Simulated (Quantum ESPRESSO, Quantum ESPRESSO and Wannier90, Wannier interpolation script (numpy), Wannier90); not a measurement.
**CoSi2: Hall response under strain**

Aim: follow the Hall conductivities of CoSi2 as the cell is strained.

Calculated with Quantum ESPRESSO and Wannier90; PBE, plane waves, spinors with spin–orbit coupling; Wannier interpolation.

The database entry behind the starting cell differs from later determinations by our own check (0.1 to 0.3 % short, probably kX units), so it need not match the best structure at ambient conditions.

## 1. Starting point

Symmetry: Fm-3m, No. 225, cubic system. Conventional cell: a = 5.356 Å, b = 5.356 Å, c = 5.356 Å, α = 90.00°, β = 90.00°, γ = 90.00°. Nearest to Co lie 8 Si at 2.32 Å. Nearest to Si lie 4 Co at 2.32 Å. Farther neighbours are not listed.

The cell is taken from the Crystallography Open Database. 

## 2. The state with spin–orbit coupling, Quantum ESPRESSO

A spin Hall current needs spin–orbit coupling here, so the states are spinors from the start. The run fixes the density and the energy scale for the windows of the Wannier step.

scf.in

```
&control
  calculation = 'scf', prefix = 'w', outdir = './tmp', pseudo_dir = './pseudo'
/
&system
  ibrav = 0, nat = 3, ntyp = 2
  ecutwfc = 82
  occupations = 'smearing', smearing = 'fd', degauss = 0.003675
  nbnd = 45
  noncolin = .true., lspinorb = .true.
/
&electrons
  conv_thr = 1e-09, mixing_beta = 0.4, mixing_mode = 'plain', electron_maxstep = 100
/
CELL_PARAMETERS angstrom
 0.00000000 2.67800000 2.67800000
 2.67800000 0.00000000 2.67800000
 2.67800000 2.67800000 0.00000000
ATOMIC_SPECIES
 Co 1.0 Co.upf
 Si 1.0 Si.upf
ATOMIC_POSITIONS crystal
 Co 0.00000000 0.00000000 0.00000000
 Si 0.25000000 0.25000000 0.25000000
 Si 0.75000000 0.75000000 0.75000000
K_POINTS automatic
 7 7 7 0 0 0
```

On the command line:

```bash
$ OMP_NUM_THREADS=1 mpirun -n 4 pw.x -nk 4 -in scf.in > scf.out
```

The log of the run:

```text
[excerpt: banner, timings and solver notes left out]
Program PWSCF v.7.5 starts
     bravais-lattice index     =            0
     lattice parameter (alat)  =       7.1569  a.u.
     unit-cell volume          =     259.2139 (a.u.)^3
     number of atoms/cell      =            3
     number of atomic types    =            2
     number of electrons       =        25.00
     number of Kohn-Sham states=           45
[...]
Called by electrons:
     Called by c_bands:
     Called by *egterg:
     Called by h_psi:
                                        0.00s GPU  (     200 calls)
     General routines
     Parallel routines
=------------------------------------------------------------------------------=
   JOB DONE.
=------------------------------------------------------------------------------=
=------------------------------------------------------------------------------=
   JOB DONE.
=------------------------------------------------------------------------------=
[key lines of the parts left out:]
!    total energy              =    -323.05725413 Ry
the Fermi energy is    13.0541 ev
convergence has been achieved in  11 iterations
```

Run time: 31 s. Hardware: 4 MPI ranks of Arm Neoverse V2, shared host.

Read from the output:

- Fermi energy: 13.05 eV

The run, held to time reversal, converged; its Fermi energy lies at 13.05 eV on this program's zero.

## 3. Non-self-consistent run

This interface needs every point of a uniform mesh, without symmetry, and many empty states for the outer window.

nscf.in

```
&control
  calculation = 'nscf', prefix = 'w', outdir = './tmp', pseudo_dir = './pseudo', verbosity = 'low'
/
&system
  ibrav = 0, nat = 3, ntyp = 2
  ecutwfc = 82
  occupations = 'smearing', smearing = 'fd', degauss = 0.003675
  nbnd = 78
  noncolin = .true., lspinorb = .true.
  nosym = .true., noinv = .true.
/
&electrons
  conv_thr = 1e-09, mixing_beta = 0.4, mixing_mode = 'plain', electron_maxstep = 100, diago_full_acc = .true.
/
CELL_PARAMETERS angstrom
 0.00000000 2.67800000 2.67800000
 2.67800000 0.00000000 2.67800000
 2.67800000 2.67800000 0.00000000
ATOMIC_SPECIES
 Co 1.0 Co.upf
 Si 1.0 Si.upf
ATOMIC_POSITIONS crystal
 Co 0.00000000 0.00000000 0.00000000
 Si 0.25000000 0.25000000 0.25000000
 Si 0.75000000 0.75000000 0.75000000
K_POINTS crystal
125
 0.0000000000 0.0000000000 0.0000000000 0.00800000
 0.0000000000 0.0000000000 0.2000000000 0.00800000
 0.0000000000 0.0000000000 0.4000000000 0.00800000
 ... (the rest of the uniform mesh)
```

On the command line:

```bash
$ OMP_NUM_THREADS=1 mpirun -n 4 pw.x -nk 4 -in nscf.in > nscf.out
```

The log of the run:

```text
[excerpt: banner, timings and solver notes left out]
[banner, memory and clock lines left out]
     bravais-lattice index     =            0
     lattice parameter (alat)  =       7.1569  a.u.
     unit-cell volume          =     259.2139 (a.u.)^3
     number of atoms/cell      =            3
     number of atomic types    =            2
     number of electrons       =        25.00
     number of Kohn-Sham states=           78
     kinetic-energy cutoff     =      82.0000  Ry
     charge density cutoff     =     328.0000  Ry
[...]
Dense  grid:    26133 G-vectors     FFT dimensions: (  45,  45,  45)
     The potential is recalculated from file :
     ./tmp/w.save/charge-density
     Starting wfcs are   36 randomized atomic wfcs +   42 random wfcs
     Band Structure Calculation
     End of band structure calculation
     Number of k-points >= 100: set verbosity='high' to print the bands.
     the Fermi energy is    12.9113 ev
     (compare with:    13.0541 eV, computed in scf)
     XML data file, pseudopotentials, collected wavefunctions
                                        0.00s GPU  (    1249 calls)
                                        0.00s GPU  (    1249 calls)
```

Elapsed: 4.2 min, on 4 MPI ranks; 17 min of CPU time.

## 4. Overlaps, projections and spin matrices

Overlaps between neighbouring points give spreads and the position operator; the spin matrices serve the spin current.

pw2wan.in

```
&inputpp
  outdir = './tmp', prefix = 'w', seedname = 'w'
  write_mmn = .true., write_amn = .true., write_spn = .true., spn_formatted = .true.
/
```

On the command line:

```bash
$ OMP_NUM_THREADS=1 mpirun -n 4 pw2wannier90.x -in pw2wan.in > pw2wannier90.out
```

The log of the run:

```text
[excerpt: banner, timings and solver notes left out]
[banner, memory and clock lines left out]
     Reading nscf_save data
     ./tmp/w.save/
     IMPORTANT: XC functional enforced from input :
     Exchange-correlation= PBE
                           (   1   4   3   4   0   0   0)
     Any further DFT definition will be discarded
     Please, verify this is what you really want
     Reading collected, re-writing distributed wavefunctions
      Spin CASE ( non-collinear )
  Wannier mode is: standalone
  -----------------
  *** Reading nnkp
  -----------------
[...]
0.000000    0.000000    0.000000  1  1  1    1.000000
[... cut ...]
  *** Compute  A projections
  Number of local k points =      125
  AMN calculated
  ---------------
  *** Compute  M
  ---------------
  Number of local k points =      125
  MMN calculated
  ------------------
  *** Compute  Spin
  ------------------
  Number of local k points =      125
  SPIN calculated
  *** Orbital terms are not computed
  *** SHC terms are not computed
  ----------------
  *** Write bands
  ----------------
  *** Plot info is not printed
  *** Parity info is not printed
  ------------
  *** Stop pp
  ------------
     Internal routines:
     Internal routines:
```

Elapsed: 56 s, on 4 MPI ranks; 3.7 min of CPU time.

## 5. Wannier90

The subspace is chosen for smoothness across the zone with the frozen states kept; with no localisation steps the functions are the projections of the trial orbitals on that subspace.

w.win

```
num_wann = 34
num_bands = 70
exclude_bands = 1-8
dis_win_max = 45.91
dis_froz_max = 16.05
dis_num_iter = 40
dis_conv_tol = 1e-7
dis_mix_ratio = 0.8
num_iter = 0
conv_tol = 1e-6
conv_window = 4
num_print_cycles = 50
guiding_centres = true
spinors = true
spn_formatted = true
write_u_matrices = true
begin projections
f=0.000000,0.000000,0.000000:s;p;d
f=0.250000,0.250000,0.250000:s;p
f=0.750000,0.750000,0.750000:s;p
end projections
begin unit_cell_cart
ang
 0.00000000 2.67800000 2.67800000
 2.67800000 0.00000000 2.67800000
 2.67800000 2.67800000 0.00000000
end unit_cell_cart
begin atoms_frac
Co 0.00000000 0.00000000 0.00000000
Si 0.25000000 0.25000000 0.25000000
Si 0.75000000 0.75000000 0.75000000
end atoms_frac
mp_grid = 5 5 5
begin kpoints
 0.0000000000 0.0000000000 0.0000000000
 0.0000000000 0.0000000000 0.2000000000
 0.0000000000 0.0000000000 0.4000000000
 ... (the rest of the uniform mesh)
end kpoints
```

On the command line:

```bash
$ OMP_NUM_THREADS=1 mpirun -n 4 wannier90.x w > wannier90.out
```

The log of the run:

```text
[excerpt: banners, tables of k-points and intermediate centres left out]
                                    SYSTEM
                                    ------
                              Lattice Vectors (Ang)
                    a_1     0.000000   2.678000   2.678000
                    a_2     2.678000   0.000000   2.678000
                    a_3     2.678000   2.678000   0.000000
                   Unit Cell Volume:      38.41154  (Ang^3)
                        Reciprocal-Space Vectors (Ang^-1)
                    b_1    -1.173112   1.173112   1.173112
[...]
 All done: wannier90 exiting
```

Hardware: 4 MPI ranks.

Wannier90's subspace iteration was stopped at its cap, which is common practice; the check of the interpolation is the first test of the model.

Numbers from this step:

```
gauge-invariant spread : 27.63 Å²
diagonal spread        : 0.02331 Å²
off-diagonal spread    : 24.01 Å²
total spread           : 51.67 Å²
```

Interpolated by postw90 (geninterp) along a path through the zone, the model misses the run's bands near the Fermi energy by 25 meV r.m.s. (115 meV at most).

## 6. Berry-phase sums

The spin Berry curvature peaks sharply where spin–orbit coupling splits states near the Fermi energy, so the sum is repeated on finer meshes, and a temperature smooths the occupation step.

A script takes Wannier90's subspace and gauge as they are, with no iterations of its own, and reads the exact spin matrices. Pairs of states closer than 0.02 eV are damped in the spin and orbital sums (the key broadening serves the optics alone). Meshes are rounded to multiples of the Wannier mesh, and the results are averaged over the point group, which imposes its zeros and equalities. 

berry.in

```
seed = w
model = wannier90
reduce_mesh = true
fermi_energy = 13.05409
temperature = 300
threads = 4
electrons = 17
meshes = 25 25 25  55 55 55  80 80 80
outer_window = -0.3 45.91
frozen_window = -0.3 16.05
broadening = 0.05
```

On the command line:

```bash
$ python berry.py berry.in
```

The log of the run:

```text
Wannier interpolation of Berry-phase quantities

 bands 70, functions 34, k-points 125 (5 5 5), neighbours 8
 states in the outer window: 64 to 68; frozen: 14 to 22
 subspace: Omega_I = 27.6307 A^2 [...]; least singular value of the projections 2.70e-01; [...]; share on the trial orbitals 0.9162
 total spread 51.6655 A^2
   n      centre (A)                     spread (A^2)
   1    0.0000    0.0000    0.0000     2.5697
   2    0.0000    0.0000    0.0000     2.5697
   3    0.0000    0.0000    0.0000     2.3862
   4    0.0000    0.0000    0.0000     2.3862
   5    0.0000    0.0000    0.0000     2.3862
   6    0.0000    0.0000    0.0000     2.3862
[...]
sums are averaged over 96 operations of the point group (48 with time reversal)
 Fermi level of the model for 17 electrons at 300 K: 12.9877 eV (-66 meV from the typed one)
 model ready after 5 s

 anomalous Hall conductivity at the Fermi level (S/cm)
   mesh            T = 0: yz          zx          xy    |  T: yz          zx          xy       seconds   points summed
   25   25   25          0.0         0.0         0.0  |         0.0         0.0         0.0       8.5     15625
   55   55   55          0.0         0.0         0.0  |         0.0         0.0         0.0       3.9      7000
   80   80   80          0.0         0.0         0.0  |         0.0         0.0         0.0       9.8     18125
 mesh 25 25 25: spin Hall z:xy x:yz y:zx      43.4      43.4      43.4; orbital     991.7     991.7     991.7; Nernst   0.000   0.000   0.000
 mesh 55 55 55: spin Hall z:xy x:yz y:zx      33.1      33.1      33.1; orbital     994.6     994.6     994.6; Nernst   0.000   0.000   0.000
 mesh 80 80 80: spin Hall z:xy x:yz y:zx      34.7      34.7      34.7; orbital     994.4     994.4     994.4; Nernst   0.000   0.000   0.000
 largest part removed by the averaging on the shifted mesh 25 25 25 (noise of model and mesh): ahc 0, shc 9, ohc 19

 at the Fermi level, T = 300 K: states below 17.000, density of states 1.075 /eV a cell
[...]
plasma energies xx yy zz (eV):    6.235    6.235    6.235
[...]
spin Hall conductivity ((hbar/e) S/cm); rows current, columns field
   x         0.0        0.0        0.0
             0.0        0.0       34.7
             0.0      -34.7        0.0
   y         0.0        0.0      -34.7
             0.0        0.0        0.0
            34.7        0.0        0.0
   z         0.0       34.7        0.0
           -34.7        0.0        0.0
             0.0        0.0        0.0
 orbital (atom-centred) Hall conductivity ((hbar/e) S/cm); rows current, columns field
   x         0.0        0.0        0.0
             0.0        0.0      994.4
             0.0     -994.4        0.0
   y         0.0        0.0     -994.4
             0.0        0.0        0.0
           994.4        0.0        0.0
   z         0.0      994.4        0.0
          -994.4        0.0        0.0
             0.0        0.0        0.0
[...]
done after 27 s
```

Wall time 27 s (4 threads); peak memory 0.53 GiB; 99 s of CPU time.

Counting electrons on the dense mesh moves the Fermi energy by -66 meV from the typed one; the mesh and smearing of the self-consistent run and the miss of the model all enter. All sums of the script use the moved value.

The model follows the run's bands within 1.5 eV of the Fermi energy to 25 meV r.m.s. and 115 meV at worst, inside the 50 and 400 meV that were set as limits.

On the meshes from coarse to fine the spin Hall component z:xy at 300 K reads 43, 33 and 35 (hbar/e) S/cm. The last step changes it by about 5 %.

T = 300 K, mesh [80, 80, 80]. Table of spin Hall conductivity, z:xy = x:yz = y:zx by shift of the Fermi energy, zero at the neutral filling:

```
shift of the Fermi energy (eV)  spin Hall conductivity, z:xy = x:yz = y:zx ((hbar/e) S/cm)
                         -1.50                                                         576
                         -1.40                                                        1407
                         -1.35                                                        1589
                         -1.25                                                        1083
                         -1.20                                                         818
                         -1.10                                                         586
                         -1.00                                                         529
                         -0.95                                                         518
                         -0.85                                                         490
                         -0.75                                                         443
                         -0.70                                                         409
                         -0.60                                                         325
                         -0.55                                                         275
                         -0.45                                                         174
                         -0.35                                                        65.6
                         -0.30                                                        50.7
                         -0.20                                                        38.8
                         -0.10                                                        36.6
                         -0.05                                                        35.6
                          0.00                                                        34.7
                          0.05                                                        34.6
                          0.10                                                        35.6
                          0.20                                                        36.5
                          0.30                                                        39.4
                          0.35                                                        42.1
                          0.45                                                        54.1
                          0.55                                                        87.4
                          0.60                                                         119
                          0.70                                                         139
                          0.75                                                         159
                          0.85                                                        81.4
                          0.95                                                        51.9
                          1.00                                                          44
                          1.10                                                        42.8
                          1.20                                                        38.3
                          1.25                                                        69.3
                          1.35                                                        85.6
                          1.40                                                        58.7
                          1.50                                                        28.4
```

## 7. SCF on spinors, Quantum ESPRESSO

The cell is changed (volume strain -0.060, counted from the unstrained cell), and the chain is run anew.

The cell differs from the one that the last finished run ended in (a 3.787 → 3.710 Å, b 3.787 → 3.710 Å, c 3.787 → 3.710 Å).

Changes to scf.in since step 2:

```diff
@@ -14,5 +14,5 @@
 CELL_PARAMETERS angstrom
- 0.00000000 2.67800000 2.67800000
- 2.67800000 0.00000000 2.67800000
- 2.67800000 2.67800000 0.00000000
+ 0.00000000 2.62333160 2.62333160
+ 2.62333160 0.00000000 2.62333160
+ 2.62333160 2.62333160 0.00000000
 ATOMIC_SPECIES
```

On the command line:

```bash
$ OMP_NUM_THREADS=1 mpirun -n 4 pw.x -nk 4 -in scf.in > scf.out
```

The log of the run:

```text
[excerpt: banner, timings and solver notes left out]
[banner, memory and clock lines left out]
     bravais-lattice index     =            0
     lattice parameter (alat)  =       7.0108  a.u.
     unit-cell volume          =     243.6611 (a.u.)^3
     number of atoms/cell      =            3
     number of atomic types    =            2
     number of electrons       =        25.00
     number of Kohn-Sham states=           45
[...]
The total energy is F=E-TS. E is the sum of the following terms:
     one-electron contribution =    -202.86882215 Ry
     hartree contribution      =     116.45455080 Ry
     xc contribution           =     -62.67858561 Ry
     ewald contribution        =    -173.95674409 Ry
     convergence has been achieved in  11 iterations
     XML data file, charge density, pseudopotentials, collected wavefunctions
                                        0.00s GPU  (     198 calls)
                                        0.00s GPU  (     198 calls)
[key lines of the parts left out:]
!    total energy              =    -323.05022493 Ry
the Fermi energy is    14.0977 ev
```

Wall time 29 s (4 MPI ranks); 1.9 min of CPU time.

This step gave:

```
Fermi energy : 14.10 eV
```

The run, held to time reversal, converged; its Fermi energy lies at 14.10 eV on this program's zero.

(Part 1 of 2 ends here.)

[Logs and program files are shortened in this print: banners, set-up blocks, solver, clock and traceback lines can be left out without a mark of their own.]

[Logs are printed without paths, hosts, clocks, repeated set-up lines and the standing remarks that a program may print on its own settings, such as how far it seeks lower states.]

[Hosts, paths, dates, database ids (printed as entryN), source tags and the programs' standing remarks are cut or masked in the printed files.]

[Where a cell is said to come from a database of computed structures, the database is the Materials Project.]

[Lattice constants of own cells that a recipe calls measured were typed without a cited source.]
